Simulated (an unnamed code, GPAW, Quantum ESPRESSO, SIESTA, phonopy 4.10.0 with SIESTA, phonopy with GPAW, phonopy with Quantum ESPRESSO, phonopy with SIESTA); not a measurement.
# CuCl (Nantokite): zone-centre modes from displaced atoms, part 2 of 2

Aim: the zone-centre modes of CuCl (Nantokite) from the forces on displaced atoms, in more than one program.

Quantum ESPRESSO 7.5; DFT LDA, plane waves, GBRV ultrasoft pseudopotentials (first level; the others are named where they enter).

So far, highest optical zone-centre mode (no LO-TO term) (cm⁻¹): step 5 (force constants by phonopy, Quantum ESPRESSO LDA (own cell)) 190; step 8 (force constants by phonopy, GPAW LDA (own cell)) 196.

The database entry behind the starting cell differs from later determinations by our own check (0.1 to 0.3 % short, probably kX units), so it need not match the best structure at ambient conditions.

In doubt: a PseudoDojo file used here is known to give poor structures and forces (steps 11, 12), which bears on pressures, cells, forces and phonons.

## (11) Displaced cells, SIESTA LDA DZP (own cell)

forces.py

```python
import os
import numpy as np
from ase.io import read, write
from ase.units import Rydberg
from ase.calculators.siesta import Siesta
from ase.calculators.siesta.parameters import Species
from glob import glob

def calculator(label):
    return Siesta(label='siesta', directory=label, command='mpirun -n 4 siesta < PREFIX.fdf > PREFIX.out', xc='PW92', basis_set='DZP',
                  energy_shift=0.005 * Rydberg, mesh_cutoff=800 * Rydberg, spin='non-polarized', pseudo_path=os.path.abspath('pseudo'), symlink_pseudos=True,
                  species=[Species(symbol=e, basis_set='DZP', pseudopotential=e + '.psml') for e in ['Cu', 'Cl']],
                  fdf_arguments={'kgrid.MonkhorstPack': ['10 0 0 0.0', '0 10 0 0.0', '0 0 10 0.0'], 'SCF.DM.Tolerance': 1e-6, 'MaxSCFIterations': 200, 'SCF.MustConverge': True,
                                 'ElectronicTemperature': '0.01 eV', 'SCF.Mixer.Weight': 0.2, 'SCF.Mixer.History': 8, 'Diag.ParallelOverK': True,
                                 'Grid.CellSampling': ['0.5 0.5 0.0', '0.5 0.0 0.5', '0.0 0.5 0.5']})

forces = []
for name in sorted(glob('POSCAR-*')):
    atoms = read(name, format='vasp')
    atoms.calc = calculator(name.replace('POSCAR', 'disp'))
    forces.append(atoms.get_forces())
    print(name, 'energy', round(atoms.get_potential_energy(), 6), 'eV  largest force', round(float(abs(forces[-1]).max()), 5), 'eV/A', flush=True)
np.save('forces.npy', np.array(forces))
```

POSCAR

```
Cu Cl
 1.0000000000000000
     0.0000000000000000    2.6213524999999995    2.6213524999999995
     2.6213525000000000    0.0000000000000000    2.6213525000000004
     2.6213525000000000    2.6213525000000000    0.0000000000000000
 Cu  Cl 
   1   1
Direct
  0.0000000000000000  0.0000000000000000  0.0000000000000000
  0.2500000000000000  0.2500000000000000  0.2500000000000000
```

displace.py

```python
import phonopy
from phonopy.interface.calculator import read_crystal_structure, write_supercells_with_displacements

cell, info = read_crystal_structure('POSCAR', interface_mode='vasp')
ph = phonopy.Phonopy(cell, supercell_matrix=[1, 1, 1], primitive_matrix='P')
ph.generate_displacements(distance=0.02)
write_supercells_with_displacements('vasp', ph.supercell, ph.supercells_with_displacements)
ph.save('phonopy_disp.yaml')
print(len(ph.supercells_with_displacements), 'displaced supercells of', len(ph.supercell), 'atoms')
```

The run is started by

```console
python displace.py
python forces.py
```

Numbers from this step:

```
net force left over, by displaced cell : 4.50e-4, 3.80e-4 eV/Å
```

The largest force component is 0.053 eV/Å.

## (12) Force constants by phonopy, SIESTA LDA DZP (own cell)

phonons.py

```python
import numpy as np
import phonopy

ph = phonopy.load('phonopy_disp.yaml', produce_fc=False, is_nac=False)
f = np.load('forces.npy')
ph.forces = f - f.mean(axis=1, keepdims=True)
ph.produce_force_constants()
ph.symmetrize_force_constants()
ph.run_qpoints([[0, 0, 0]])
print('THz', np.round(ph.qpoints.frequencies[0], 3))
ph.set_irreps([0, 0, 0], degeneracy_tolerance=0.05)
ph.show_irreps()
```

The run is started by

```console
python phonons.py
```

Worked out from the results:

```yaml
highest_optical_zone_centre_mode_no_lo_to_term: 210.6 cm⁻¹
lowest_optical_zone_centre_mode: 210.6 cm⁻¹
```

No LO-TO term; unit eigenvectors of the mass-weighted matrix. Modes at Γ, with each element's share of the kinetic energy:

| mode | frequency (cm⁻¹) | symmetry | Cu % | Cl % |
| --- | --- | --- | --- | --- |
| 1 | 0.0 | T2 | 64 | 36 |
| 2 | 0.0 | T2 | 64 | 36 |
| 3 | 0.0 | T2 | 64 | 36 |
| 4 | 210.6 | T2 | 36 | 64 |
| 5 | 210.6 | T2 | 36 | 64 |
| 6 | 210.6 | T2 | 36 | 64 |

The highest optical mode goes from 190 cm⁻¹ in the first level to 211 cm⁻¹, in a cell 1.7 % larger.

## (13) The two compared: Quantum ESPRESSO LDA GBRV ultrasoft 45 (own cell) and SIESTA LDA DZP (own cell)

Worked out from the results:

- root-mean-square difference: 20.13 cm⁻¹
- largest difference: 20.13 cm⁻¹

Optical modes, paired by symmetry label. Frequencies side by side, by row:

| q (reciprocal lattice) | mode | Quantum ESPRESSO LDA GBRV ultrasoft 45 (own cell) (cm⁻¹) | SIESTA LDA DZP (own cell) (cm⁻¹) |
| --- | --- | --- | --- |
| 0 0 0 | 4 | 190.5 | 210.6 |
| 0 0 0 | 5 | 190.5 | 210.6 |
| 0 0 0 | 6 | 190.5 | 210.6 |

The largest difference on the solved modes is 20.1 cm⁻¹, 11 % of the first level's highest frequency, on a mode that goes from 190 to 211 cm⁻¹. With one functional a miss of this size is no scatter between programs: it points to the atomic-orbital basis or the pseudopotentials of the second run.

## (14) The ladder

Results are set side by side.

Optical modes at the zone centre, no LO-TO term. Levels:

| level | volume (Å³/atom) | highest (cm⁻¹) | median (cm⁻¹) | lowest optical (cm⁻¹) | imaginary modes |
| --- | --- | --- | --- | --- | --- |
| Quantum ESPRESSO LDA GBRV ultrasoft 45 (own cell) | 17.72 | 190.5 | 190.5 | 190.5 | 0 |
| GPAW LDA 600 (own cell) | 17.75 | 195.6 | 195.6 | 195.6 | 0 |
| SIESTA LDA DZP (own cell) | 18.01 | 210.6 | 210.6 | 210.6 | 0 |

The highest mode spans 190.5 to 210.6 cm⁻¹ over the rows.

## (15) Summary of results

```json
{"space group after relaxation": "F-43m", "highest and lowest optical mode, Quantum ESPRESSO LDA GBRV ultrasoft 45 (own cell)": "190 and 190 cm⁻¹", "highest and lowest optical mode, GPAW LDA 600 (own cell)": "196 and 196 cm⁻¹", "highest and lowest optical mode, SIESTA LDA DZP (own cell)": "211 and 211 cm⁻¹", "highest optical zone-centre mode (no LO-TO term) (first level)": "190.5 cm⁻¹"}
```

**Reading.** With Quantum ESPRESSO LDA the optical modes of CuCl (Nantokite) at the zone centre lie at 190 cm⁻¹, so it is stable at Γ. Without the LO-TO term the highest polar mode is the transverse one. Each in its own relaxed cell, GPAW LDA 600 misses Quantum ESPRESSO LDA GBRV ultrasoft 45 by 2.7 %, and SIESTA LDA DZP, the farthest, misses it by 11 % of its highest frequency (root mean square). GPAW LDA 600 (own cell) and SIESTA LDA DZP (own cell) stand 7.9 % apart by the same measure. No row of the table has an imaginary mode at the zone centre; other wavevectors were not solved. No LO-TO term was added to the displaced-cell results, so polar modes near Γ lack their splitting. These are harmonic frequencies at zero temperature: anharmonic shifts and linewidths and thermal expansion are left out. The unnamed code's run uses PAW files made for PBE under another functional.

[Host names and launcher messages were left out of these logs when they were recorded.]

[Logs are printed without paths, hosts, clocks, repeated set-up lines and the standing remarks that a program may print on its own settings, such as how far it seeks lower states.]

[Hosts, paths, dates, database ids (printed as entryN), source tags and the programs' standing remarks are cut or masked in the printed files.]
